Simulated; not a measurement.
# Angle-resolved view of the (001) face of NbRu (slab Nb3Ru4), part 3 of 3

Wanted: the bands by layer, the work function or ionisation potential, and valence spectra of the (001) face of NbRu (slab Nb3Ru4).

DFT, LDA, plane-wave PAW, default files, scalar-relativistic.

So far, work function, upper face (eV): step 3 (relaxing the atoms) 4.73.

### Step 4. Bands by layer (continued)

Shapes are the site's partial DOS without matrix elements, which overweights lines from ligand s bands. The intensity by emission energy less the core level's binding energy, zero at the Fermi level; read off at these points; values in % of the unpolarised maximum:

| emission energy less the core level's binding energy (eV) | Ru L-beta2 | Nb L-beta2 |
| --- | --- | --- |
| -8.97 | 6.22 | 5.78 |
| -8.68 | 6.96 | 6.57 |
| -8.38 | 7.86 | 7.53 |
| -8.18 | 8.56 | 8.29 |
| -7.88 | 9.81 | 9.69 |
| -7.58 | 11.4 | 11.5 |
| -7.28 | 13.3 | 13.9 |
| -6.97 | 15.9 | 17.1 |
| -6.78 | 18.0 | 19.8 |
| -6.47 | 22.0 | 25.3 |
| -6.17 | 27.1 | 32.8 |
| -5.88 | 33.7 | 42.7 |
| -5.58 | 41.6 | 54.4 |
| -5.28 | 50.3 | 66.4 |
| -5.08 | 56.4 | 73.9 |
| -4.78 | 65.5 | 83.3 |
| -4.47 | 74.2 | 90.7 |
| -4.17 | 81.9 | 96.3 |
| -3.88 | 88.2 | 99.5 |
| -3.67 | 91.5 | 100.0 |
| -3.38 | 95.1 | 97.7 |
| -3.08 | 97.5 | 92.6 |
| -2.77 | 99.1 | 86.3 |
| -2.48 | 99.9 | 79.5 |
| -2.38 | 100.0 | 77.3 |
| -2.27 | 99.9 | 75.1 |
| -1.98 | 98.6 | 68.8 |
| -1.68 | 95.4 | 62.9 |
| -1.38 | 89.4 | 57.2 |
| -1.07 | 80.6 | 51.6 |
| -0.78 | 70.0 | 46.2 |
| -0.57 | 62.8 | 42.7 |
| -0.28 | 52.5 | 37.1 |
| 0.03 | 43.0 | 30.8 |
| 0.33 | 34.5 | 24.3 |
| 0.62 | 27.5 | 18.8 |
| 0.82 | 23.7 | 15.9 |
| 1.12 | 19.2 | 12.7 |
| 1.43 | 15.9 | 10.4 |

Shapes are the site's partial DOS without matrix elements, which overweights lines from ligand s bands. Emission peaks, by row:

| line | energy (eV) | height (%) |
| --- | --- | --- |
| Ru L-beta2 | -2.4 | 100 |
| Nb L-beta2 | -3.7 | 100 |

The spectra weight each projected shell by its atomic cross section (Dirac–Hartree–Slater) and angular factor, for linear light with the analyser at 30° from the polarisation. Broadening, on top of any smearing of the DOS itself: a Gaussian of 0.6 eV and a Lorentzian of 0.1 eV plus 0.03 times the binding energy (full widths), Fermi edge at 77 K. Each atom is damped by exp[−depth/(λ cos θ)], θ = 45° from the normal, λ from the universal curve. Curves are cut 10 eV under the photon energy, above any shell that the free atom's threshold puts out of reach, or at the lower edge of the window: 9 eV at 21.2 eV, 9 eV at 150 eV, 9 eV at 1486.7 eV, 9 eV at 2984.3 eV and 9 eV at 8047.8 eV. A star in tables and legends marks shells that hold the states left over by the projection (1.0 % of the filled ones), a stand-in for orbitals that the files don't project on. Dipole terms alone, which is rough above 3 keV; no background, satellites or final-state effects.

How the area divides among the shells (%):

| shell | 21.2 eV | 150 eV | 1486.7 eV | 2984.3 eV | 8047.8 eV |
| --- | --- | --- | --- | --- | --- |
| Ru 5s | 0.1 | 2.7 | 1.8 | 4.5 | 18.2 |
| Ru 4d | 60.4 | 67.4 | 80.3 | 77.6 | 59.5 |
| Nb 5s | 0.1 | 1.7 | 1.2 | 2.8 | 11.2 |
| Nb 4d | 39.4 | 28.1 | 16.6 | 14.8 | 10.4 |

Regions along c: top from 14.6 to 20.8 Å, middle from 9.9 to 14.3 Å.

States with weight above 0.08 nearest the zero at M of the zone, within the window kept, -7.2 to 1.4 eV (levels that the program groups as degenerate share a row):

| E (eV) | weight, total | weight, top | weight, middle |
| --- | --- | --- | --- |
| -1.49 | 2.00 | 0.55 | 0.75 |
| 0.01 | 2.00 | 0.54 | 0.84 |
| 0.08 | 1.00 | 0.27 | 0.38 |
| 0.39 | 1.00 | 0.47 | 0.05 |
| 0.55 | 1.00 | 0.01 | 0.94 |
| 0.57 | 1.00 | 0.01 | 0.94 |
| 0.67 | 1.00 | 0.32 | 0.31 |
| 0.93 | 1.00 | 0.50 | 0.01 |
| 0.93 | 1.00 | 0.50 | 0.00 |
| 1.14 | 1.00 | 0.08 | 0.74 |

States with weight above 0.08 nearest the zero at Γ of the zone, within the window kept, -7.2 to 1.4 eV (levels that the program groups as degenerate share a row):

| E (eV) | weight, total | weight, top | weight, middle |
| --- | --- | --- | --- |
| -1.31 | 2.00 | 0.95 | 0.08 |
| -1.24 | 2.00 | 0.91 | 0.16 |
| -0.79 | 1.00 | 0.24 | 0.51 |
| -0.53 | 1.00 | 0.15 | 0.67 |
| -0.43 | 1.00 | 0.46 | 0.06 |
| -0.33 | 1.00 | 0.48 | 0.02 |
| 0.06 | 1.00 | 0.44 | 0.12 |
| 0.52 | 1.00 | 0.31 | 0.37 |
| 1.00 | 1.00 | 0.19 | 0.50 |
| 1.15 | 2.00 | 0.45 | 1.00 |

States with weight above 0.08 nearest the zero at X of the zone, within the window kept, -7.2 to 1.4 eV (levels that the program groups as degenerate share a row):

| E (eV) | weight, total | weight, top | weight, middle |
| --- | --- | --- | --- |
| -1.15 | 1.00 | 0.19 | 0.54 |
| -1.08 | 1.00 | 0.34 | 0.30 |
| -0.87 | 1.00 | 0.21 | 0.55 |
| -0.81 | 1.00 | 0.19 | 0.52 |
| -0.54 | 1.00 | 0.16 | 0.63 |
| 0.11 | 1.00 | 0.30 | 0.35 |
| 0.31 | 1.00 | 0.41 | 0.14 |
| 0.69 | 1.00 | 0.26 | 0.41 |
| 0.70 | 1.00 | 0.34 | 0.26 |
| 0.86 | 1.00 | 0.20 | 0.55 |

The largest force component on a free atom is 0.157 eV/Å, so the geometry isn't quite at rest for these settings. The work function differs by 0.03 eV from that of the relaxation's coarser mesh, a measure of the mesh error. At the Fermi level the DOS is 8.22 states/eV a cell, and on the broadened curves Ru 4d holds 60 % of the total there.

### Step 5. Maps in the surface zone

Analysers record intensity over the zone at fixed energy, so the same weights are taken on a square grid of wave vectors.

File input.yaml:

```yaml
crystal:
  lattice:
    - [3.0, 0.0, 0.0]
    - [0.0, 3.0, 0.0]
    - [0.0, 0.0, 24.14]
  atoms:
    - { symbol: Ru, position: [0.5, 0.5, 0.695967815] }
    - { symbol: Nb, position: [1.0, 1.0, 0.6397431684] }
    - { symbol: Ru, position: [0.5, 0.5, 0.570008285] }
    - { symbol: Nb, position: [1.0, 1.0, 0.5] }
    - { symbol: Ru, position: [0.5, 0.5, 0.429991715] }
    - { symbol: Nb, position: [1.0, 1.0, 0.3602568316] }
    - { symbol: Ru, position: [0.5, 0.5, 0.304032185] }
kpoints:
  mp_grid: { grid: [12, 12, 1] }
scf:
  occupations: { method: fermi_dirac, width: 0.05 }
  n_extra_bands: 8
hamiltonian:
  xc: lda
  pseudopotentials: { kind: paw }
output:
  forces: true
  write_potential: true
  volumetric_format: []
  eigenstates:
    kpoints:
      - [0.3797732, 0.3797732, 0.0]
      - [0.4314588, 0.3797732, 0.0]
      - [0.4831443, 0.3797732, 0.0]
      - [-0.4651701, 0.3797732, 0.0]
      - [-0.4134845, 0.3797732, 0.0]
      - [-0.361799, 0.3797732, 0.0]
      # [... 83 more points ...]
      - [0.0, -0.0516856, 0.0]
      - [0.0, 0.0, 0.0]
    e_range: [-3.0, 1.5]
    unfold:
      supercell_matrix: [[1, 0, 0], [0, 1, 0], [0, 0, 1]]
      layers:
        axis: 3
        edges: [0.138332, 0.395125, 0.408907, 0.591093, 0.604875, 0.861667]
```

Launch:

```console
$ dft run input.yaml --threads 4 --pin off --max-ram 8192MiB --backend cpu --events-out ev --progress --plain --runs-dir out
```

Numbers of over 12 decimals in the logs are rounded to 6 here.

The program printed:

```text
[...]
Crystal: 7 atoms, lattice volume = 217.260 Å³
Basis set: ecut = 420 eV, 4153 PW (Γ)
Bands: 60, of which v1, the nominal top of the filled ones, is band 52 counted from 1 (51 counted from 0)
Symmetry: 16 space group operations
[...]
k-points: 28 of 144
[...]
SCF iter   1: F=—  HF=-36359.158608 eV  |F-HF|=—  |Δ(HF+E_count)|=         —  Δρ=1.96e-2  dr2=1.01e1  ethr=1.77e-3  ⟨swp⟩=8.5  Hψ=7724  notcnv=0
[...]
SCF iter  10: F=-36358.884214 eV  HF=-36358.884214 eV  |F-HF|=1.30e-8  |Δ(HF+E_count)|=   2.57e-8  Δρ=3.20e-6  dr2=6.58e-8  ethr=9.71e-11  ⟨swp⟩=13.0  Hψ=15132  notcnv=0
SCF 1 converged in 10 iterations: F = -36358.884214 eV  dr2 = 6.58e-8
[...]
SCF converged after 10 iterations
Free energy (F): -36358.884214 eV
[...]
Internal energy: -36358.811933 eV  (E = F + TS)
E sigma→0 (E₀):  -36358.848074 eV
Entropy (-TS):   -0.072281 eV (-10.326 meV/atom)
Fermi energy:    7.966640 eV
[...]
--- Forces (eV/Å), atoms counted from 1 ---
  atom   1  Ru     0.00000000     0.00000000     0.15670046
  atom   2  Nb     0.00000000     0.00000000    -0.10333060
  atom   3  Ru     0.00000000     0.00000000     0.20052876
  atom   4  Nb     0.00000000    -0.00000000     0.00000000
  atom   5  Ru     0.00000000     0.00000000    -0.20052876
  atom   6  Nb     0.00000000     0.00000000     0.10333060
  atom   7  Ru     0.00000000     0.00000000    -0.15670046
  max |Σ_I F_I| component: 2.78e-17 eV/Å
--- Band table (eV; the first three rows and the last of 28) ---
  k-point 0: bands = [... 48 lower, 6.7227, 6.7227, 7.1774, 7.4349, 7.5343, 7.6383, 8.0277, 8.4857, ... 4 higher]
  k-point 1: bands = [... 48 lower, 6.8018, 6.9817, 7.1452, 7.1571, 7.7039, 7.8755, 8.1543, 8.5252, ... 4 higher]
  k-point 2: bands = [... 48 lower, 6.7094, 7.0108, 7.0764, 7.5128, 7.7832, 8.2746, 8.4075, 8.4569, ... 4 higher]
  k-point 27: bands = [... 48 lower, 8.3537, 8.5172, 8.5347, 8.6319, 8.8930, 8.8931, 9.1030, 10.0173, ... 4 higher]
```

It took 15 s on 4 threads of AMD EPYC 7B13 (Zen 3), shared host; peak memory 0.98 GiB; 59 s of CPU time.

A(k, E = +0.00 eV), top over kx and ky. Zero: Fermi level; centre [0, 0, 0]; axes [1, 0, 0], [0, 1, 0].

Values in eV⁻¹, 12 rows by 16 columns, each cell a mean:
```
1.30 1.20 1.48 1.25 1.08 0.95 0.82 0.91 0.91 0.82 0.95 1.08 1.25 1.48 1.20 1.30
1.13 1.50 1.58 1.05 0.79 1.03 0.70 0.66 0.66 0.70 1.03 0.79 1.05 1.58 1.50 1.13
1.38 1.33 1.50 1.17 0.94 0.75 0.76 0.95 0.95 0.76 0.75 0.94 1.17 1.50 1.33 1.38
0.98 0.95 1.06 0.77 0.61 0.62 0.48 0.63 0.63 0.48 0.62 0.61 0.77 1.06 0.95 0.98
0.80 0.91 0.96 0.66 0.53 0.68 0.81 0.88 0.88 0.81 0.68 0.53 0.66 0.96 0.91 0.80
0.86 0.69 0.92 0.77 0.58 0.64 1.22 1.36 1.36 1.22 0.64 0.58 0.77 0.92 0.69 0.86
0.86 0.69 0.92 0.77 0.58 0.64 1.22 1.36 1.36 1.22 0.64 0.58 0.77 0.92 0.69 0.86
0.80 0.91 0.96 0.66 0.53 0.68 0.81 0.88 0.88 0.81 0.68 0.53 0.66 0.96 0.91 0.80
0.98 0.95 1.06 0.77 0.61 0.62 0.48 0.63 0.63 0.48 0.62 0.61 0.77 1.06 0.95 0.98
1.38 1.33 1.50 1.17 0.94 0.75 0.76 0.95 0.95 0.76 0.75 0.94 1.17 1.50 1.33 1.38
1.13 1.50 1.58 1.05 0.79 1.03 0.70 0.66 0.66 0.70 1.03 0.79 1.05 1.58 1.50 1.13
1.30 1.20 1.48 1.25 1.08 0.95 0.82 0.91 0.91 0.82 0.95 1.08 1.25 1.48 1.20 1.30
```
Columns: kx (Å⁻¹) from -1.30 to 1.30; rows upwards: ky (Å⁻¹) from -1.30 to 1.30.

A(k, E = -0.50 eV), top over kx and ky. Zero: Fermi level; centre [0, 0, 0]; axes [1, 0, 0], [0, 1, 0].

Ten even steps from '_' (0.17 eV⁻¹) to '@' (2.10 eV⁻¹):
```
@@==++++**++****::..::::::::::..::****++**++++==@@
==--::--::%%__..::------::------::..__%%::--::--==
++::____..@@____::::::..::..::::::____@@..____::++
++--____::%%____....::::::::::....____%%::____--++
**::..::..##..::**##**==::==**##**::..##..::..::**
++%%@@%%##**++::______......______::++**##%%@@%%++
**______..++____________..____________++..______**
**..____::::____________..____________::::____..**
::::::..**______________..______________**..::::::
..--::..##____________::::::____________##..::--..
::--::::**__________::::::::::__________**::::--::
::--..::==..______::::--++--::::______..==::..--::
::::::::::........::::++@@++::::........::::::::::
::--..::==..______::::--++--::::______..==::..--::
::--::::**__________::::::::::__________**::::--::
..--::..##____________::::::____________##..::--..
::::::..**______________..______________**..::::::
**..____::::____________..____________::::____..**
**______..++____________..____________++..______**
++%%@@%%##**++::______......______::++**##%%@@%%++
**::..::..##..::**##**==::==**##**::..##..::..::**
++--____::%%____....::::::::::....____%%::____--++
++::____..@@____::::::..::..::::::____@@..____::++
==--::--::%%__..::------::------::..__%%::--::--==
@@==++++**++****::..::::::::::..::****++**++++==@@
```
Columns: kx (Å⁻¹) from -1.30 to 1.30; rows upwards: ky (Å⁻¹) from -1.30 to 1.30.

Levels are drawn here with a half width of 0.15 eV, so heights of A(k,E) don't compare between steps with other widths.

In the map at +0.00 eV the intensity peaks 1.22 Å⁻¹ from the map's centre (the map runs past the first zone), and 57 % of the points pass 30 % of that peak; the grid step of 0.11 Å⁻¹ is coarse against sharp contours.

### Step 6. What came out

```yaml
work_function: 4.76 eV
states_held_at_the_top: -0.33 eV at Γ (48 % on each face); 0.39 eV at M (47 % on each face); 0.93 eV at M (50 % on each face); 0.93 eV at M (50 % on each face)
ru_4d_centre_of_the_filled_part_above_minus_10_ev_from_the_plotted_curve_layer_3: -3.04 eV
ru_4d_centre_of_the_filled_part_above_minus_10_ev_from_the_plotted_curve_layer_1: -2.48 eV
nb_4d_centre_of_the_filled_part_above_minus_10_ev_from_the_plotted_curve_middle: -2.98 eV
```

The Fermi level of the (001) face of NbRu (slab Nb3Ru4) lies 4.76 eV below the vacuum. 5 levels of weight over 0.3 between −3.0 and 1.4 eV at the labelled points keep to the outer layers (over 36 % in the top region, under 6 % in the middle), as surface states do (in so thin a slab a quantum-well level with a node in the middle can look the same); of these the nearest to the zero is at -0.33 eV (Γ). At 21.2 eV the valence spectrum has its highest listed peaks within 8.55 eV at 1.6 eV (Ru 4d) and 3.6 eV (Ru 4d). At 1486.7 eV the valence spectrum has its highest listed peaks within 8.55 eV at 1.5 eV (Ru 4d), 2.4 eV (Ru 4d) and 3.6 eV (Ru 4d). The shell named is the one with most of the intensity, cross sections included, not always the one with most states there. In the main run, from 1486.7 eV towards hard X-rays the Ru 5s share grows by 16 points, as its cross section falls more slowly with photon energy than those of the shells it gains on. Small or evenly spaced maxima in the DOS and spectra can be ripples of the k-mesh or the slab's few quantum-well levels. The slab's own atoms span 9.5 Å, so bulk bands appear as a few quantum-well levels, and states of the two faces can mix.

[Logs are printed without paths, hosts, clocks, repeated set-up lines and the standing remarks that a program may print on its own settings, such as how far it seeks lower states.]

[Hosts, paths, dates, database ids (printed as entryN), source tags and the programs' standing remarks are cut or masked in the printed files.]

[Maps of the electrostatic potential energy from the program leave out the sawtooth potential of an applied field or a dipole correction, so their vacuum need not be flat; work functions include it.]
